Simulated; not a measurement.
# Se_O in CaO (Fm-3m), charge −1, part 2 of 2

How does the lattice of CaO (Fm-3m) respond to Se_O at charge −1, and which states lie at the filling edge? The model is a cell of 54 host atoms with 1 O taken out and 1 Se put in.

Plane-wave PAW DFT, r2SCAN; relaxation and single points of a defect supercell at fixed charge in a uniform background.

So far: Starting point; Relaxing the atoms, r2SCAN.

**3. Levels and charges at this geometry**

Level of this step: plane-wave PAW DFT, r2SCAN; single point of a charged defect supercell on the structure relaxed with r2SCAN; PAW set soft_1.

Defect states can disperse in a cell of this size, so the energy is taken again at a 2×2×2 shifted mesh, on the relaxed structure. This run also reports how far each state near the gap is spread, and the spin density at the nuclei.

The sampling is now a 2×2×2 shifted mesh.

The input, qm1_M1.point/input.yaml:

```yaml
crystal:
  checkpoint: "../qm1_M1.relax.run"
  host: checkpoint
total_charge: -1
basis:
  ecutwfc: 500
  xc_grid: 2
hamiltonian:
  xc: r2scan
  pseudopotentials: { kind: paw, paw: { folder: soft_1 } }
kpoints:
  mp_grid: { grid: [2, 2, 2], shift: [0.5, 0.5, 0.5] }
magnetization:
  spin_polarized: true
  initial_magnetization: 1
  spin_locking: { lock_magnetization: hard }
scf:
  occupations: { method: fermi_dirac, width: 0.01 }
  max_iter: 80
output:
  forces: true
  eigenvalues: true
  charged_corrections:
    epsilon: 3.85
    static_epsilon: 16.67
    defect_position: [0.5, 0.5, 0.5]
  eigenstates: { localisation: true }
  populations: true
  efg: {}
  band_densities: [{ bands: [v1, v1] }, { bands: [c1, c1] }]
  write_density: true
  write_potential: true
  volumetric_format: npy
  elf: true
checkpoint:
  read: "../qm1_M1.relax.run"
  write: "../qm1_M1.point.run"
  compress: false
  write_wavefunctions: false
  write_every: 100000
```

Launch:

```
dft run input.yaml --threads 4 --pin off --max-ram 15073MiB --backend cpu --events-out ev --progress --plain --runs-dir out
```

Numbers of over 12 decimals in the logs are rounded to 6 here.

The log of the run:

```text
[...]
crystal.checkpoint: the structure is that of <dir>, a `relax` run, at its step 8: its result, under r2scan at a charge of -1 e; 54 atoms read, 0 with a starting moment; crystal.structure_sha256 for this input is
[...]
Crystal: 54 atoms, lattice volume = 744.345 Å³
Basis set: ecut = 500 eV, 18883 PW (Γ), exchange–correlation on 150×150×150 points (8 copies of the dense FFT grid, shifted against one another)
Bands: 276, of which v1, the nominal top of the filled ones, is band 222 counted from 1 (221 counted from 0)
Symmetry: 1 space group operations
[...]
k-points: 4 of 8 (time reversal used)
[...]
Stability of the state it starts from, as read at its close in the collinear treatment: not read, because the mixer in use, unlike msr1, does not test its closes by its own steps (another_mixer); its run was given moments
Starting moments: Σ|m| = 1 μB on 54 of 54 sites; this step starts from the density that it was given
[...]
SCF iter  10: F=-69535.796966 eV  HF=-69535.796966 eV  |F-HF|=2.58e-9  |Δ(HF+E_count)|=   9.24e-9  Δρ=6.21e-7 (↑6.08e-7 ↓6.21e-7)  dr2=4.25e-9  dr2_τ=2.16e-10  dr2_m=3.92e-11  M=1.000 μB ∫|m|=1.118 μB  ethr=5.12e-12  ⟨swp⟩=6.2  Hψ=10002  notcnv=0
SCF 1 converged in 10 iterations: F = -69535.796966 eV  dr2 = 4.25e-9
[...]
this state was not tested for a lower state beside it, because the mixer in use, unlike msr1, does not test its closes by its own steps (another_mixer; see scf.mixing.algorithm and scf.lower_state_search)
SCF converged after 10 iterations
Magnetization: 1.0000 μB (222.0000 up, 221.0000 down)
Absolute magnetization: 1.1191 μB (∫|ρ↑−ρ↓|, with the PAW one-centre terms)
[...]
Per-site moments (μB) at R_I (Å): [(0.010361, 0.967113), (-0.000851553, 0.988856), (0.013817, 0.971803), [... 51 left out ...]
Free energy (F): -69535.796966 eV
[...]
Internal energy: -69535.794687 eV  (E = F + TS)
E sigma→0 (E₀):  -69535.795827 eV
Entropy (-TS):   -0.002279 eV (-0.042 meV/atom)
Fermi energy:    12.130991 (↑ 12.218433, ↓ 10.002520) eV
[...]
--- Forces (eV/Å), atoms counted from 1 ---
  atom   1  Ca     0.00116438    -0.00059567    -0.00039880
  atom   2  O      0.00282684     0.00072753     0.00098507
  [... 25 atoms left out ...]
  atom  28  Se     0.00087297    -0.00069055    -0.00053530
  atom  29  Ca     0.03004840    -0.06387640     0.03721614
  [... 3 atoms left out ...]
  atom  33  Ca    -0.06263291     0.03668410     0.02766981
  [... 1 atom left out ...]
  atom  35  Ca    -0.03686997     0.06342701    -0.02891160
  [... 4 atoms left out ...]
  atom  40  O      0.00334458    -0.00354895    -0.00098350
  [... 3 atoms left out ...]
  atom  44  O     -0.00573663    -0.00086178     0.00563909
  atom  45  Ca     0.03822783     0.02838778    -0.06361566
  atom  46  O     -0.02664187    -0.02216261     0.04276104
  atom  47  Ca    -0.02736935    -0.03817191     0.06333705
  [... 3 atoms left out ...]
  atom  51  Ca     0.06469545    -0.02879172    -0.03822041
  [... 3 atoms left out ...]
  max |Σ_I F_I| component: 5.31e-2 eV/Å
--- PAW observables at the nuclei: V_zz in 10²¹ V/m², potentials from the cell's mean, atoms counted from 1 ---
  [... 54 lines on atoms farther from the defect left out ...]
  atom  28  Se V_zz =    -0.112666   η = 0.0050   by run symmetry: allowed
            electrostatic potential = -4713.151056 V   contact ρ = 269605.960256 e/Å³   contact ρ_s (e/Å³): all electrons -0.158397, valence -0.139416
  atom  29  Ca V_zz =    -3.531678   η = 0.0259   by run symmetry: allowed
[...]
atom  33  Ca V_zz =    -3.529954   η = 0.0273   by run symmetry: allowed
[...]
atom  35  Ca V_zz =    -3.530364   η = 0.0270   by run symmetry: allowed
[...]
atom  40  O  V_zz =    -0.740608   η = 0.6692   by run symmetry: allowed
[...]
atom  44  O  V_zz =    -0.771722   η = 0.6372   by run symmetry: allowed
[...]
atom  45  Ca V_zz =    -3.536650   η = 0.0261   by run symmetry: allowed
[...]
atom  46  O  V_zz =    -0.762140   η = 0.7665   by run symmetry: allowed
[...]
atom  47  Ca V_zz =    -3.534399   η = 0.0258   by run symmetry: allowed
[...]
atom  51  Ca V_zz =    -3.535414   η = 0.0262   by run symmetry: allowed
[...]
--- Charged-cell corrections in eV (Makov–Payne, q = -1.000 e, ε = 3.850 of the electrons, 16.670 with the ions) ---
[...]
E_corr1          = +0.595995  (monopole, q²α_M/2εL)
  F Makov-Payne    = n/a  (the rows are of the electrons' constant alone; dft place-levels tells what screens the charge)
[...]
--- Band table (eV; the first three rows and the last of 8) ---
[...]
[... further k-points left out ...]
--- Löwdin populations: 54 sites ---
  site symbol       q [e]    m [muB]
     0     Ca      8.3266     0.0007
     1      O      7.3674    -0.0018
  [... 25 atoms left out ...]
    27     Se     17.3354    -0.0023
    28     Ca      8.3390     0.0010
  [... 3 atoms left out ...]
    32     Ca      8.3390     0.0010
  [... 1 atom left out ...]
    34     Ca      8.3390     0.0010
  [... 4 atoms left out ...]
    39      O      7.3664    -0.0021
  [... 3 atoms left out ...]
    43      O      7.3682    -0.0021
    44     Ca      8.3390     0.0010
    45      O      7.3670    -0.0018
    46     Ca      8.3390     0.0010
  [... 3 atoms left out ...]
    50     Ca      8.3390     0.0010
  [... 3 atoms left out ...]
  spilling = 0.020267 (of n_electrons = 443.000000)
--- Band densities, each state counted as filled ---
  window                                       electrons  max residual (eV)  cut levels
  bands: [v1, v1]                    1.000000 + 1.000000             2.5e-4           0
  bands: [c1, c1]                    1.000000 + 1.000000             2.5e-4           0
```

Wall time 4.5 min (4 threads of Arm Neoverse V1, shared host); peak memory 5.4 GiB; 16 min of CPU time.

Reading the cycles: dr2 is the Hartree energy of the density residual (eV), the measure of convergence; HF is the Harris–Foulkes estimate of the energy, which meets the free energy F at convergence.

Under r2SCAN at a 2×2×2 shifted mesh the largest force component on this structure is 0.07 eV/Å.

States next to the filling edge at the first k-point, on the run's own zero (eigenstates.tsv). The participation number counts the atoms that a state is spread over, of 54; bands count from 0.

```csv
spin,band,energy (eV),occupation,participation,largest share on,share
down,215,7.358,1.00,21.7,O2,0.07
down,216,7.455,1.00,22.5,O2,0.07
down,217,7.456,1.00,22.4,O2,0.07
down,218,7.843,1.00,5.2,Se28,0.42
down,219,7.949,1.00,6.1,Se28,0.38
down,220,7.950,1.00,6.1,Se28,0.38
down,221,12.258,0.00,45.9,Ca15,0.03
down,222,12.279,0.00,46.2,Ca29,0.03
down,223,12.376,0.00,45.2,Ca29,0.03
down,224,12.721,0.00,44.5,Ca29,0.03
down,225,12.732,0.00,44.7,Ca29,0.03
up,216,7.455,1.00,22.5,O2,0.07
up,217,7.456,1.00,22.4,O2,0.07
up,218,7.835,1.00,5.3,Se28,0.41
up,219,7.942,1.00,6.3,Se28,0.38
up,220,7.944,1.00,6.3,Se28,0.38
up,221,12.203,0.83,45.9,Ca15,0.03
up,222,12.234,0.17,46.2,Ca29,0.03
up,223,12.334,0.00,45.1,Ca29,0.03
up,224,12.667,0.00,44.5,Ca29,0.03
up,225,12.687,0.00,44.7,Ca29,0.03
up,226,12.881,0.00,44.6,Ca17,0.03
```

Valence electrons by atom (Löwdin), nearest atoms first, with the excess over far atoms of the same element, which can also hold differences between inequivalent host sites (the log counts sites from 0):

| atom | distance from the centre (Å) | electrons | excess |
| --- | --- | --- | --- |
| Se28 | 0.01 | 17.335 | - |
| Ca45 | 2.60 | 8.339 | 0.005 |
| Ca47 | 2.60 | 8.339 | 0.005 |
| Ca51 | 2.60 | 8.339 | 0.005 |
| Ca29 | 2.61 | 8.339 | 0.005 |
| Ca33 | 2.61 | 8.339 | 0.005 |
| Ca35 | 2.61 | 8.339 | 0.005 |
| O44 | 3.43 | 7.368 | -0.003 |

The atoms' spheres hold 0.34 of the 1 μB, none over 0.02 μB.

Isotropic hyperfine couplings from the contact spin densities (Fermi contact term with core polarisation, no dipolar part), the largest:

| atom | isotope | distance from the centre (Å) | contact spin density (e/Å³) | A (MHz) |
| --- | --- | --- | --- | --- |
| Se28 | 77Se | 0.01 | -0.158 | -20.1 |
| Ca29 | 43Ca | 2.61 | -0.0362 | 1.6 |
| Ca45 | 43Ca | 2.60 | -0.0363 | 1.6 |
| Ca51 | 43Ca | 2.60 | -0.0363 | 1.6 |
| Ca33 | 43Ca | 2.61 | -0.0362 | 1.6 |
| Ca35 | 43Ca | 2.61 | -0.0362 | 1.6 |
| Ca47 | 43Ca | 2.60 | -0.0362 | 1.6 |
| Ca13 | 43Ca | 5.35 | -0.0339 | 1.5 |
| Ca19 | 43Ca | 5.35 | -0.0339 | 1.5 |
| Ca5 | 43Ca | 5.36 | -0.0339 | 1.5 |

Electrostatic potential energy in the ac plane at fractional y = 0.500, through the centre, with atoms of O and Se within 0.45 Å of it. With pseudopotentials it is smooth inside the atoms' cores, unlike the true potential.

Ten even steps from '_' (-28 eV) to '@' (13 eV), each cell a mean:
```
@@@@@@@@@@@@@@@@@@@@@@@@@@@@@@@@@@@@@@@@@@@@@@@@@@@@@@@@@@
@@@@@@%%%%@@@@@@@@@@@@@@@@%%%%@@@@@@@@@@@@@@@@%%@@@@@@@@@@
@@@@%%::..==%%@@@@@@@@@@##::::++@@@@@@@@@@@@++::--##@@@@@@
@@@@%%::____==@@@@@@@@@@##..____++@@@@@@@@@@++____::##@@@@
@@@@@@##::__::%%@@@@@@@@@@**..__--@@@@@@@@@@%%==____++@@@@
@@@@@@@@%%**##@@@@@@@@@@@@@@%%**##@@@@@@@@@@@@@@##++##@@@@
@@@@@@@@@@@@@@@@@@@@@@@@@@@@@@@@@@@@@@@@@@@@@@@@@@@@@@@@@@
@@@@@@@@@@@@@@@@@@@@@@@@@@@@@@@@@@@@@@@@@@@@@@@@@@@@@@@@@@
@@@@@@@@@@@@@@@@@@@@@@@@%%%%@@@@@@@@@@@@@@@@@@@@@@@@@@@@@@
@@@@@@%%@@@@@@@@@@@@@@%%**++**%%@@@@@@@@@@@@@@%%@@@@@@@@@@
@@@@%%--::++@@@@@@@@@@##++####**##@@@@@@@@@@++::--##@@@@@@
@@@@%%::____==@@@@@@@@%%++%%@@@@++##@@@@@@@@**____..##@@@@
@@@@@@##..__::%%@@@@@@@@##**%%@@**++%%@@@@@@@@==____==@@@@
@@@@@@@@%%****@@@@@@@@@@@@##**++++**%%@@@@@@@@@@##++##@@@@
@@@@@@@@@@@@@@@@@@@@@@@@@@@@%%####%%@@@@@@@@@@@@@@@@@@@@@@
@@@@@@@@@@@@@@@@@@@@@@@@@@@@@@@@@@@@@@@@@@@@@@@@@@@@@@@@@@
@@@@@@@@@@@@@@@@@@@@@@@@@@@@@@@@@@@@@@@@@@@@@@@@@@@@@@@@@@
@@@@@@@@@@@@@@@@@@@@@@@@@@@@@@@@@@@@@@@@@@@@@@@@@@@@@@@@@@
@@@@%%--::++%%@@@@@@@@@@##----##@@@@@@@@@@@@**::==%%@@@@@@
@@@@@@--____--@@@@@@@@@@##..__..**@@@@@@@@@@++____..##@@@@
@@@@@@##::__..##@@@@@@@@@@==____--@@@@@@@@@@%%==____==@@@@
@@@@@@@@%%**++%%@@@@@@@@@@@@##++**@@@@@@@@@@@@@@**==##@@@@
@@@@@@@@@@@@@@@@@@@@@@@@@@@@@@@@@@@@@@@@@@@@@@@@@@@@@@@@@@
@@@@@@@@@@@@@@@@@@@@@@@@@@@@@@@@@@@@@@@@@@@@@@@@@@@@@@@@@@
```
Columns run along a (10.2 Å; values clipped at the 3rd and 97th percentile), rows up along c (10.2 Å). Atoms in or near the plane, at fractional coordinates: O at (0.17, 0.17), O at (0.16, 0.50), O at (0.16, 0.84), O at (0.50, 0.16), Se at (0.50, 0.50), O at (0.50, 0.84), O at (0.84, 0.16), O at (0.84, 0.50), O at (0.83, 0.83).

Valence density in the ac plane at fractional y = 0.500, through the centre, with atoms of O and Se within 0.45 Å of it. It is the smooth field of the valence electrons, not physical close to the nuclei.

Ten steps, logarithmic in the rise over the least value, from '0' (0 e/Å³) to '9' (37 e/Å³), each cell a mean:
```
00000000000000000000000000000
00122100000122210000012210000
01245420000134531000013442100
00246641000025653100013565200
00125542000013554200002455310
00002332000001232100000133210
00000010000000001000000001100
00000000000000000000000000000
00000000000111000000000000000
00122100000122210000012210000
01244310000136642100013443100
00246641000137984100013565310
00135542000024885210001455310
00012332000011343210000123210
00000111000000111110000001100
00000000000000000000000000000
00000000000000000000000000000
00122100000012100000011210000
00244420000124431000013442100
00246642000125653100013565200
00125552100014554200002455310
00002332100001333100000133310
00000111000000011100000001100
00000000000000000000000000000
```
Columns run along a (10.2 Å), rows up along c (10.2 Å). Atoms in or near the plane, at fractional coordinates: O at (0.17, 0.17), O at (0.16, 0.50), O at (0.16, 0.84), O at (0.50, 0.16), Se at (0.50, 0.50), O at (0.50, 0.84), O at (0.84, 0.16), O at (0.84, 0.50), O at (0.83, 0.83).

ELF in the ac plane at fractional y = 0.500, through the centre, with atoms of O and Se within 0.45 Å of it. It is the smooth field of the valence electrons, not physical close to the nuclei.

Ten even steps from '0' (0.03) to '9' (0.81), each cell a mean:
```
02443100001344200000134310000
15899730002699862000379974000
16998984002799997200389999510
04995698301598579720279759950
01698899510279889940048978982
00158999510026899851003799983
00003565300001356530000257752
00000011002343101100000001110
02342100026899751000134320000
15898620038999997200379984100
16999983028996689730389999610
04995797216994138972169858961
01698799512798437994038978983
00159999610279988996103799983
00003676410026999985100146752
00000011000001357752000001110
02343100000233101110023310000
15898630002688741000268874100
15999984002799996200389999510
04896698301698589610279858951
01598799610279779840048978983
00158999610027999850003899983
00003676410001477630000257762
00000011000000011100000001110
```
Columns run along a (10.2 Å), rows up along c (10.2 Å). Atoms in or near the plane, at fractional coordinates: O at (0.17, 0.17), O at (0.16, 0.50), O at (0.16, 0.84), O at (0.50, 0.16), Se at (0.50, 0.50), O at (0.50, 0.84), O at (0.84, 0.16), O at (0.84, 0.50), O at (0.83, 0.83).

From the caveats of place-levels on the r2SCAN run of this state at a 2×2×2 shifted mesh, each cut to its opening words:

- charge −1 (1 μB): it parts from the run at its places by a charge that spreads by about 4 Å along one vector (1.4 Å or more is wide), by its potential at epsilon 3.85, taken for [...]
- charge −1 (1 μB): a band-filling correction moves a carrier to the host's band edge, which changes its energy by -0.206 eV
- charge −1 (1 μB): its alignment with the host at atomic sites is doubtful: the cell is too small to show whether the defect's potential has decayed: take a larger one
- charge −1 (1 μB): its moments are held at its close (magnetization.spin_locking), by a field of 0.080 eV a Bohr magneton, and its energy and levels are of the state that this [...]
- charge −1 (1 μB): flagged: stability check not made

**4. Summary of results**

```yaml
charge: −1
total_moment: 1.00 μB, locked in the input
energy_gained_in_the_first_finished_relaxation_of_this_state_as_set_up: 3.11 eV, from the randomly displaced start
largest_displacement_from_the_ideal_sites: 0.21 Å
neighbours_of_se28: Ca 2.61, Ca 2.61, Ca 2.61, Ca 2.61, Ca 2.61, Ca 2.61 Å
move_of_se28_off_its_site: 0.00 Å
states_at_the_filling_edge: filled in part
```

In words: At charge −1 the cell relaxes by 3.11 eV from its start (a figure that depends in part on that start) in its first finished relaxation; after the last one (r2SCAN) atoms stand up to 0.21 Å from the ideal sites. place-levels (r2SCAN) holds charge −1 at 1 μB, and puts (0/−1) at 4.23 eV (with band filling) above the valence top, with a gap of 4.20 eV. The energy fell by 3.105 eV from the randomly displaced start; against the sites as typed, Ca45 ends farthest off, by 0.21 Å, once the mean shift is taken out. Against a neutral run at the same places, place-levels reads the difference in charge as wide (3.98 Å where it is widest against the cell, wide from 1.44 Å); the carrier so read can be that of either run. Under r2SCAN at a 2×2×2 shifted mesh, some levels at the filling edge are filled in part, under a smearing of 0.01 eV. Under r2SCAN at a 2×2×2 shifted mesh, the place-levels run that reads this state adds a band-filling term of -0.21 eV, which it does where it finds carriers beyond a band edge of the host. Under r2SCAN the spin or a carrier reads as spread out; as far as it is, those hyperfine couplings shrink as the cell grows and aren't those of a centre alone. Limits: r2SCAN makes the gap too small and tends to spread out bound carriers.

[Logs are printed without paths, hosts, clocks, repeated set-up lines and the standing remarks that a program may print on its own settings, such as how far it seeks lower states.]

[Hosts, paths, dates, database ids (printed as entryN), source tags and the programs' standing remarks are cut or masked in the printed files.]

[A defect's name tells the site on which it was built; relaxed atoms can leave that site.]

[For some hosts the program warned that the k-mesh of the response run may be too coarse for force constants and the static dielectric constant; such warnings are not shown here.]
